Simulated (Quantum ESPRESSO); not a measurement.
## CdS (Greenockite): band edges against volume

How do the gap and the masses of CdS (Greenockite) follow its volume? The cell was relaxed beforehand at this level; its volume lies 1.4 % under that of the starting entry.

Program: Quantum ESPRESSO 7.5. Level of theory: DFT PBEsol, scalar-relativistic, plane waves, GBRV ultrasoft pseudopotentials. Results are calculated unless marked as measured.

Most raw output is cut from this account.

The database entry behind the starting cell differs from later determinations by our own check (about 0.35 % long), so it need not match the best structure at ambient conditions.

## 1. The starting structure

It takes space group P6_3mc (No. 186, hexagonal). The conventional cell has a = 4.128 Å, b = 4.128 Å, c = 6.714 Å, α = 90.00°, β = 90.00°, γ = 120.00°. Nearest to Cd lie 4 S at 2.52 to 2.53 Å. Nearest to S lie 4 Cd at 2.52 to 2.53 Å. Farther neighbours and most contacts between anions are not listed.

## 2. Ground state

The ground state of the cell from which the strained cells are made.

Contents of scf.in:

```
&control
   calculation = 'scf'
   prefix = 'x'
   outdir = './tmp'
   pseudo_dir = './pseudo'
   tprnfor = .true.
   tstress = .true.
/
&system
   ibrav = 0
   nat = 4
   ntyp = 2
   ecutwfc = 40.0
   ecutrho = 240.0
   occupations = 'fixed'
   nbnd = 20
/
&electrons
   conv_thr = 1.0d-12
   mixing_beta = 0.7
   electron_maxstep = 100
/
ATOMIC_SPECIES
 Cd    112.4140  Cd.upf
 S      32.0600  S.upf
CELL_PARAMETERS angstrom
     4.128092687    0.000000000    0.000000000
    -2.064046343    3.575033136    0.000000000
     0.000000000    0.000000000    6.714046679
ATOMIC_POSITIONS crystal
 Cd     0.333333333   0.666666667  -0.000788717
 Cd     0.666666667   0.333333333   0.499211283
 S      0.333333333   0.666666667   0.375788717
 S      0.666666667   0.333333333   0.875788717
K_POINTS automatic
 6 6 4 0 0 0
```

On the command line:

```
$ OMP_NUM_THREADS=1 mpirun -n 4 pw.x -nk 4 -in scf.in > scf.out
```

Wall time 21 s (4 MPI ranks of Arm Neoverse N1, shared host); peak memory 0.1 GiB.

This step gave:

```
free energy                  : -3771.1399 eV
energy per atom              : -942.7850 eV
volume per atom              : 24.77 Å³
pressure                     : -0.03433 GPa
gap on the ground-state mesh : 1.056 eV
```

At this level the gap is 1.06 eV on the k-mesh of the self-consistent run, which can miss the band edges.

## 3. Cell, V/V0 = 1

Only what the input leaves free is relaxed, among it some of the cell's degrees of freedom.

The unstrained member of the series.

relax.in, as its differences from scf.in of step 2:

```diff
@@ -1,3 +1,3 @@
 &control
-   calculation = 'scf'
+   calculation = 'vc-relax'
    prefix = 'x'
@@ -7,2 +7,5 @@
    tstress = .true.
+   forc_conv_thr = 1.5d-04
+   etot_conv_thr = 1.0d-06
+   nstep = 40
 /
@@ -14,9 +17,16 @@
    ecutrho = 240.0
-   occupations = 'fixed'
-   nbnd = 20
+   occupations = 'smearing'
+   smearing = 'gaussian'
+   degauss = 0.001
 /
 &electrons
-   conv_thr = 1.0d-12
+   conv_thr = 1.0d-10
    mixing_beta = 0.7
    electron_maxstep = 100
+/
+&ions
+/
+&cell
+   press_conv_thr = 0.1
+   cell_dofree = 'shape'
 /
```

On the command line:

```
$ OMP_NUM_THREADS=1 mpirun -n 4 pw.x -nk 4 -in relax.in > relax.out
```

Elapsed: 42 s, on 4 MPI ranks; peak memory 0.11 GiB; 2.8 min of CPU time.

Little changed from the start: no atom moved by 0.005 Å and no cell edge by 0.1 %.

The pressure is -0.03 GPa.

## 4. Band edges, V/V0 = 1

The curvature is taken from levels at small steps around each extremum, in 13 directions and at two step lengths.

Contents of bands.in:

```
&control
  verbosity = 'high'
   calculation = 'bands'
   prefix = 'x'
   outdir = './tmp'
   pseudo_dir = './pseudo'
/
&system
  nbnd = 28
   ibrav = 0
   nat = 4
   ntyp = 2
   ecutwfc = 40.0
   ecutrho = 240.0
   occupations = 'smearing'
   smearing = 'gaussian'
   degauss = 0.001
/
&electrons
  diago_full_acc = .true.
  diago_thr_init = 1.0d-9
   conv_thr = 1.0d-10
   mixing_beta = 0.7
   electron_maxstep = 100
/
ATOMIC_SPECIES
 Cd    112.4140  Cd.upf
 S      32.0600  S.upf
CELL_PARAMETERS angstrom
     4.128092687    0.000000000    0.000000000
    -2.064046343    3.575033136    0.000000000
     0.000000000    0.000000000    6.714046679
ATOMIC_POSITIONS crystal
 Cd     0.333333333   0.666666667  -0.000788717
 Cd     0.666666667   0.333333333   0.499211283
 S      0.333333333   0.666666667   0.375788717
 S      0.666666667   0.333333333   0.875788717
K_POINTS crystal
 106
   0.000000000  0.000000000  0.000000000 1
   0.005256051 -0.002628025  0.000000000 1
   0.000000000  0.004551874  0.000000000 1
   0.000000000  0.000000000  0.008548590 1
   0.003716589  0.001360366  0.000000000 1
   0.003716589 -0.005076955  0.000000000 1
   0.003716589 -0.001858295  0.006044766 1
   0.003716589 -0.001858295 -0.006044766 1
      [... 98 more points cut here ...]
```

On the command line:

```
$ OMP_NUM_THREADS=1 mpirun -n 4 pw.x -nk 4 -in bands.in > bands.out
```

It took 53 s on 4 MPI ranks; peak memory 0.09 GiB; 3.6 min of CPU time.

Principal masses from central differences at 0.008 and 0.03 1/Å; none where several bands meet, where no mass tensor could be fitted or where the gap at the point is too small for a parabola; 0.04 and 0.08 1/Å away from Γ, extrapolated to zero step, since the plane-wave count jumps with k. Band extrema:

```tsv
band	point	k1	k2	k3	valleys in the zone	degeneracy	E - E_VBM (eV)	direct gap there (eV)	m1 (m_e)	m2 (m_e)	m3 (m_e)	DOS mass of one valley (m_e)	conductivity mass (m_e)	non-parabolicity (1/eV)
conduction	Γ	0	0	0	1	1	1.056	1.056	0.111	0.118	0.118	0.116	0.116	0.89
valence	Γ	0	0	0	1	2	0	1.056	-	-	-	-	-	-
```

The gap is 1.056 eV.

## 5. Cell, V/V0 = 0.98

The volume is imposed; shape and ions relax where symmetry leaves them free.

The cell differs from the one that the last finished run ended in (a 4.128 → 4.100 Å, b 4.128 → 4.100 Å, c 6.714 → 6.669 Å).

Edit relax.in of step 3 so:

```diff
@@ -36,5 +36,5 @@
 CELL_PARAMETERS angstrom
-     4.128092687    0.000000000    0.000000000
-    -2.064046343    3.575033136    0.000000000
-     0.000000000    0.000000000    6.714046679
+     4.100386532    0.000000000    0.000000000
+    -2.050193266    3.551038902    0.000000000
+     0.000000000    0.000000000    6.668984605
 ATOMIC_POSITIONS crystal
```

On the command line:

```
$ OMP_NUM_THREADS=1 mpirun -n 4 pw.x -nk 4 -in relax.in > relax.out
```

The job ended after 46 s (4 MPI ranks; peak memory 0.13 GiB; 3.1 min of CPU time).

Little changed from the start: no atom moved by 0.005 Å and no cell edge by 0.1 %.

The pressure is 1.27 GPa.

## 6. Band edges, V/V0 = 0.98

Contents of bands.in:

```
&control
  verbosity = 'high'
   calculation = 'bands'
   prefix = 'x'
   outdir = './tmp'
   pseudo_dir = './pseudo'
/
&system
  nbnd = 28
   ibrav = 0
   nat = 4
   ntyp = 2
   ecutwfc = 40.0
   ecutrho = 240.0
   occupations = 'smearing'
   smearing = 'gaussian'
   degauss = 0.001
/
&electrons
  diago_full_acc = .true.
  diago_thr_init = 1.0d-9
   conv_thr = 1.0d-10
   mixing_beta = 0.7
   electron_maxstep = 100
/
ATOMIC_SPECIES
 Cd    112.4140  Cd.upf
 S      32.0600  S.upf
CELL_PARAMETERS angstrom
     4.100386532    0.000000000    0.000000000
    -2.050193266    3.551038902    0.000000000
     0.000000000    0.000000000    6.668984605
ATOMIC_POSITIONS crystal
 Cd     0.333333333   0.666666667  -0.000788717
 Cd     0.666666667   0.333333333   0.499211283
 S      0.333333333   0.666666667   0.375788717
 S      0.666666667   0.333333333   0.875788717
K_POINTS crystal
 106
   0.000000000  0.000000000  0.000000000 1
   0.005220774 -0.002610387  0.000000000 1
   0.000000000  0.004521323  0.000000000 1
   0.000000000  0.000000000  0.008491215 1
   0.003691645  0.001351236  0.000000000 1
   0.003691645 -0.005042881  0.000000000 1
   0.003691645 -0.001845822  0.006004196 1
   0.003691645 -0.001845822 -0.006004196 1
      [... 98 more points cut here ...]
```

On the command line:

```
$ OMP_NUM_THREADS=1 mpirun -n 4 pw.x -nk 4 -in bands.in > bands.out
```

The job ended after 48 s (4 MPI ranks; peak memory 0.13 GiB; 3.2 min of CPU time).

Principal masses from central differences at 0.008 and 0.03 1/Å; none where several bands meet, where no mass tensor could be fitted or where the gap at the point is too small for a parabola; 0.04 and 0.08 1/Å away from Γ, extrapolated to zero step, since the plane-wave count jumps with k. Band extrema:

```tsv
band	point	k1	k2	k3	valleys in the zone	degeneracy	E - E_VBM (eV)	direct gap there (eV)	m1 (m_e)	m2 (m_e)	m3 (m_e)	DOS mass of one valley (m_e)	conductivity mass (m_e)	non-parabolicity (1/eV)
conduction	Γ	0	0	0	1	1	1.099	1.099	0.114	0.121	0.121	0.119	0.119	0.86
valence	Γ	0	0	0	1	2	0	1.099	-	-	-	-	-	-
```

The gap is 1.099 eV, +43 meV against the first member of the series.

## 7. Cell, V/V0 = 1.02

The cell differs from the one that the last finished run ended in (a 4.100 → 4.155 Å, b 4.100 → 4.155 Å, c 6.669 → 6.759 Å).

Edit relax.in of step 5 so:

```diff
@@ -36,5 +36,5 @@
 CELL_PARAMETERS angstrom
-     4.100386532    0.000000000    0.000000000
-    -2.050193266    3.551038902    0.000000000
-     0.000000000    0.000000000    6.668984605
+     4.155431846    0.000000000    0.000000000
+    -2.077715923    3.598709542    0.000000000
+     0.000000000    0.000000000    6.758511860
 ATOMIC_POSITIONS crystal
```

On the command line:

```
$ OMP_NUM_THREADS=1 mpirun -n 4 pw.x -nk 4 -in relax.in > relax.out
```

Run time: 39 s. Hardware: 4 MPI ranks; peak memory 0.13 GiB.

Little changed from the start: no atom moved by 0.005 Å and no cell edge by 0.1 %.

The pressure is -1.20 GPa.

## 8. Band edges, V/V0 = 1.02

Contents of bands.in:

```
&control
  verbosity = 'high'
   calculation = 'bands'
   prefix = 'x'
   outdir = './tmp'
   pseudo_dir = './pseudo'
/
&system
  nbnd = 28
   ibrav = 0
   nat = 4
   ntyp = 2
   ecutwfc = 40.0
   ecutrho = 240.0
   occupations = 'smearing'
   smearing = 'gaussian'
   degauss = 0.001
/
&electrons
  diago_full_acc = .true.
  diago_thr_init = 1.0d-9
   conv_thr = 1.0d-10
   mixing_beta = 0.7
   electron_maxstep = 100
/
ATOMIC_SPECIES
 Cd    112.4140  Cd.upf
 S      32.0600  S.upf
CELL_PARAMETERS angstrom
     4.155431846    0.000000000    0.000000000
    -2.077715923    3.598709542    0.000000000
     0.000000000    0.000000000    6.758511860
ATOMIC_POSITIONS crystal
 Cd     0.333333333   0.666666667  -0.000788717
 Cd     0.666666667   0.333333333   0.499211283
 S      0.333333333   0.666666667   0.375788717
 S      0.666666667   0.333333333   0.875788717
K_POINTS crystal
 106
   0.000000000  0.000000000  0.000000000 1
   0.005290860 -0.002645430  0.000000000 1
   0.000000000  0.004582019  0.000000000 1
   0.000000000  0.000000000  0.008605205 1
   0.003741203  0.001369375  0.000000000 1
   0.003741203 -0.005110578  0.000000000 1
   0.003741203 -0.001870602  0.006084799 1
   0.003741203 -0.001870602 -0.006084799 1
      [... 98 more points cut here ...]
```

On the command line:

```
$ OMP_NUM_THREADS=1 mpirun -n 4 pw.x -nk 4 -in bands.in > bands.out
```

The job ended after 50 s (4 MPI ranks; peak memory 0.13 GiB; 3.3 min of CPU time).

Principal masses from central differences at 0.008 and 0.03 1/Å; none where several bands meet, where no mass tensor could be fitted or where the gap at the point is too small for a parabola; 0.04 and 0.08 1/Å away from Γ, extrapolated to zero step, since the plane-wave count jumps with k. Band extrema:

```tsv
band	point	k1	k2	k3	valleys in the zone	degeneracy	E - E_VBM (eV)	direct gap there (eV)	m1 (m_e)	m2 (m_e)	m3 (m_e)	DOS mass of one valley (m_e)	conductivity mass (m_e)	non-parabolicity (1/eV)
conduction	Γ	0	0	0	1	1	1.014	1.014	0.108	0.115	0.115	0.113	0.112	0.92
valence	Γ	0	0	0	1	2	0	1.014	-	-	-	-	-	-
```

The gap is 1.014 eV, -42 meV against the first member of the series.

## 9. Cell, V/V0 = 0.96

The cell differs from the one that the last finished run ended in (a 4.155 → 4.072 Å, b 4.155 → 4.072 Å, c 6.759 → 6.623 Å).

Edit relax.in of step 7 so:

```diff
@@ -36,5 +36,5 @@
 CELL_PARAMETERS angstrom
-     4.155431846    0.000000000    0.000000000
-    -2.077715923    3.598709542    0.000000000
-     0.000000000    0.000000000    6.758511860
+     4.072300811    0.000000000    0.000000000
+    -2.036150406    3.526715954    0.000000000
+     0.000000000    0.000000000    6.623305195
 ATOMIC_POSITIONS crystal
```

On the command line:

```
$ OMP_NUM_THREADS=1 mpirun -n 4 pw.x -nk 4 -in relax.in > relax.out
```

Run time: 41 s. Hardware: 4 MPI ranks; peak memory 0.13 GiB; 2.7 min of CPU time.

Little changed from the start: no atom moved by 0.005 Å and no cell edge by 0.1 %.

The pressure is 2.73 GPa.

## 10. Band edges, V/V0 = 0.96

Contents of bands.in:

```
&control
  verbosity = 'high'
   calculation = 'bands'
   prefix = 'x'
   outdir = './tmp'
   pseudo_dir = './pseudo'
/
&system
  nbnd = 28
   ibrav = 0
   nat = 4
   ntyp = 2
   ecutwfc = 40.0
   ecutrho = 240.0
   occupations = 'smearing'
   smearing = 'gaussian'
   degauss = 0.001
/
&electrons
  diago_full_acc = .true.
  diago_thr_init = 1.0d-9
   conv_thr = 1.0d-10
   mixing_beta = 0.7
   electron_maxstep = 100
/
ATOMIC_SPECIES
 Cd    112.4140  Cd.upf
 S      32.0600  S.upf
CELL_PARAMETERS angstrom
     4.072300811    0.000000000    0.000000000
    -2.036150406    3.526715954    0.000000000
     0.000000000    0.000000000    6.623305195
ATOMIC_POSITIONS crystal
 Cd     0.333333333   0.666666667  -0.000788717
 Cd     0.666666667   0.333333333   0.499211283
 S      0.333333333   0.666666667   0.375788717
 S      0.666666667   0.333333333   0.875788717
K_POINTS crystal
 106
   0.000000000  0.000000000  0.000000000 1
   0.005185014 -0.002592507  0.000000000 1
   0.000000000  0.004490354  0.000000000 1
   0.000000000  0.000000000  0.008433054 1
   0.003666359  0.001341980  0.000000000 1
   0.003666359 -0.005008339  0.000000000 1
   0.003666359 -0.001833179  0.005963070 1
   0.003666359 -0.001833179 -0.005963070 1
      [... 98 more points cut here ...]
```

On the command line:

```
$ OMP_NUM_THREADS=1 mpirun -n 4 pw.x -nk 4 -in bands.in > bands.out
```

Elapsed: 48 s, on 4 MPI ranks; peak memory 0.13 GiB; 3.2 min of CPU time.

Principal masses from central differences at 0.008 and 0.03 1/Å; none where several bands meet, where no mass tensor could be fitted or where the gap at the point is too small for a parabola; 0.04 and 0.08 1/Å away from Γ, extrapolated to zero step, since the plane-wave count jumps with k. Band extrema:

```tsv
band	point	k1	k2	k3	valleys in the zone	degeneracy	E - E_VBM (eV)	direct gap there (eV)	m1 (m_e)	m2 (m_e)	m3 (m_e)	DOS mass of one valley (m_e)	conductivity mass (m_e)	non-parabolicity (1/eV)
conduction	Γ	0	0	0	1	1	1.142	1.142	0.117	0.124	0.124	0.122	0.122	0.83
valence	Γ	0	0	0	1	2	0	1.142	-	-	-	-	-	-
```

The gap is 1.142 eV, +86 meV against the first member of the series.

## 11. Cell, V/V0 = 1.04

The cell differs from the one that the last finished run ended in (a 4.072 → 4.182 Å, b 4.072 → 4.182 Å, c 6.623 → 6.802 Å).

Edit relax.in of step 9 so:

```diff
@@ -36,5 +36,5 @@
 CELL_PARAMETERS angstrom
-     4.072300811    0.000000000    0.000000000
-    -2.036150406    3.526715954    0.000000000
-     0.000000000    0.000000000    6.623305195
+     4.182415926    0.000000000    0.000000000
+    -2.091207963    3.622078441    0.000000000
+     0.000000000    0.000000000    6.802399531
 ATOMIC_POSITIONS crystal
```

On the command line:

```
$ OMP_NUM_THREADS=1 mpirun -n 4 pw.x -nk 4 -in relax.in > relax.out
```

It took 41 s on 4 MPI ranks; peak memory 0.13 GiB.

The pressure is -2.24 GPa.

## 12. Band edges, V/V0 = 1.04

Contents of bands.in:

```
&control
  verbosity = 'high'
   calculation = 'bands'
   prefix = 'x'
   outdir = './tmp'
   pseudo_dir = './pseudo'
/
&system
  nbnd = 28
   ibrav = 0
   nat = 4
   ntyp = 2
   ecutwfc = 40.0
   ecutrho = 240.0
   occupations = 'smearing'
   smearing = 'gaussian'
   degauss = 0.001
/
&electrons
  diago_full_acc = .true.
  diago_thr_init = 1.0d-9
   conv_thr = 1.0d-10
   mixing_beta = 0.7
   electron_maxstep = 100
/
ATOMIC_SPECIES
 Cd    112.4140  Cd.upf
 S      32.0600  S.upf
CELL_PARAMETERS angstrom
     4.182415926    0.000000000    0.000000000
    -2.091207963    3.622078441    0.000000000
     0.000000000    0.000000000    6.802399531
ATOMIC_POSITIONS crystal
 Cd     0.333333333   0.666666667  -0.000788717
 Cd     0.666666667   0.333333333   0.499211283
 S      0.333333333   0.666666667   0.375788717
 S      0.666666667   0.333333333   0.875788717
K_POINTS crystal
 106
   0.000000000  0.000000000  0.000000000 1
   0.005325217 -0.002662609  0.000000000 1
   0.000000000  0.004611774  0.000000000 1
   0.000000000  0.000000000  0.008661084 1
   0.003765497  0.001378268  0.000000000 1
   0.003765497 -0.005143765  0.000000000 1
   0.003765497 -0.001882749  0.006124311 1
   0.003765497 -0.001882749 -0.006124311 1
      [... 98 more points cut here ...]
```

On the command line:

```
$ OMP_NUM_THREADS=1 mpirun -n 4 pw.x -nk 4 -in bands.in > bands.out
```

Run time: 52 s. Hardware: 4 MPI ranks; peak memory 0.13 GiB; 3.5 min of CPU time.

Principal masses from central differences at 0.008 and 0.03 1/Å; none where several bands meet, where no mass tensor could be fitted or where the gap at the point is too small for a parabola; 0.04 and 0.08 1/Å away from Γ, extrapolated to zero step, since the plane-wave count jumps with k. Band extrema:

```tsv
band	point	k1	k2	k3	valleys in the zone	degeneracy	E - E_VBM (eV)	direct gap there (eV)	m1 (m_e)	m2 (m_e)	m3 (m_e)	DOS mass of one valley (m_e)	conductivity mass (m_e)	non-parabolicity (1/eV)
conduction	Γ	0	0	0	1	1	0.9717	0.9717	0.105	0.112	0.112	0.109	0.109	0.96
valence	Γ	0	0	0	1	2	0	0.9717	-	-	-	-	-	-
```

The gap is 0.972 eV, -85 meV against the first member of the series.

## 13. Cell, V/V0 = 0.94

The cell differs from the one that the last finished run ended in (a 4.182 → 4.044 Å, b 4.182 → 4.044 Å, c 6.802 → 6.577 Å).

Edit relax.in of step 11 so:

```diff
@@ -36,5 +36,5 @@
 CELL_PARAMETERS angstrom
-     4.182415926    0.000000000    0.000000000
-    -2.091207963    3.622078441    0.000000000
-     0.000000000    0.000000000    6.802399531
+     4.043822252    0.000000000    0.000000000
+    -2.021911126    3.502052798    0.000000000
+     0.000000000    0.000000000    6.576986860
 ATOMIC_POSITIONS crystal
```

On the command line:

```
$ OMP_NUM_THREADS=1 mpirun -n 4 pw.x -nk 4 -in relax.in > relax.out
```

Wall time 1.9 min (4 MPI ranks); peak memory 0.13 GiB; 7.8 min of CPU time.

The pressure is 4.35 GPa.

## 14. Band edges, V/V0 = 0.94

Contents of bands.in:

```
&control
  verbosity = 'high'
   calculation = 'bands'
   prefix = 'x'
   outdir = './tmp'
   pseudo_dir = './pseudo'
/
&system
  nbnd = 28
   ibrav = 0
   nat = 4
   ntyp = 2
   ecutwfc = 40.0
   ecutrho = 240.0
   occupations = 'smearing'
   smearing = 'gaussian'
   degauss = 0.001
/
&electrons
  diago_full_acc = .true.
  diago_thr_init = 1.0d-9
   conv_thr = 1.0d-10
   mixing_beta = 0.7
   electron_maxstep = 100
/
ATOMIC_SPECIES
 Cd    112.4140  Cd.upf
 S      32.0600  S.upf
CELL_PARAMETERS angstrom
     4.042230485    0.000000000    0.000000000
    -2.021115242    3.500674287    0.000000000
     0.000000000    0.000000000    6.582167709
ATOMIC_POSITIONS crystal
 Cd     0.333333333   0.666666667  -0.000564602
 Cd     0.666666667   0.333333333   0.499435398
 S      0.333333333   0.666666667   0.375564602
 S      0.666666667   0.333333333   0.875564602
K_POINTS crystal
 106
   0.000000000  0.000000000  0.000000000 1
   0.005146728 -0.002573364  0.000000000 1
   0.000000000  0.004457197  0.000000000 1
   0.000000000  0.000000000  0.008380676 1
   0.003639286  0.001332071  0.000000000 1
   0.003639286 -0.004971357  0.000000000 1
   0.003639286 -0.001819643  0.005926033 1
   0.003639286 -0.001819643 -0.005926033 1
      [... 98 more points cut here ...]
```

On the command line:

```
$ OMP_NUM_THREADS=1 mpirun -n 4 pw.x -nk 4 -in bands.in > bands.out
```

The job ended after 51 s (4 MPI ranks; peak memory 0.13 GiB).

Principal masses from central differences at 0.008 and 0.03 1/Å; none where several bands meet, where no mass tensor could be fitted or where the gap at the point is too small for a parabola; 0.04 and 0.08 1/Å away from Γ, extrapolated to zero step, since the plane-wave count jumps with k. Band extrema:

```tsv
band	point	k1	k2	k3	valleys in the zone	degeneracy	E - E_VBM (eV)	direct gap there (eV)	m1 (m_e)	m2 (m_e)	m3 (m_e)	DOS mass of one valley (m_e)	conductivity mass (m_e)	non-parabolicity (1/eV)
conduction	Γ	0	0	0	1	1	1.182	1.182	0.119	0.128	0.128	0.125	0.125	0.8
valence	Γ	0	0	0	1	2	0	1.182	-	-	-	-	-	-
```

The gap is 1.182 eV, +126 meV against the first member of the series.

## 15. Cell, V/V0 = 1.06

The cell differs from the one that the last finished run ended in (a 4.042 → 4.209 Å, b 4.042 → 4.209 Å, c 6.582 → 6.846 Å).

Edit relax.in of step 13 so:

```diff
@@ -36,5 +36,5 @@
 CELL_PARAMETERS angstrom
-     4.043822252    0.000000000    0.000000000
-    -2.021911126    3.502052798    0.000000000
-     0.000000000    0.000000000    6.576986860
+     4.209056236    0.000000000    0.000000000
+    -2.104528118    3.645149626    0.000000000
+     0.000000000    0.000000000    6.845728084
 ATOMIC_POSITIONS crystal
```

On the command line:

```
$ OMP_NUM_THREADS=1 mpirun -n 4 pw.x -nk 4 -in relax.in > relax.out
```

Elapsed: 52 s, on 4 MPI ranks; peak memory 0.13 GiB; 3.4 min of CPU time.

The pressure is -3.18 GPa.

(Continued in part 2 of 2.)

[Launcher and loader lines and one remark on files are left out of these logs.]

[Logs are printed without paths, hosts, clocks, repeated set-up lines and the standing remarks that a program may print on its own settings, such as how far it seeks lower states.]

[Hosts, paths, dates, database ids (printed as entryN), source tags and the programs' standing remarks are cut or masked in the printed files.]
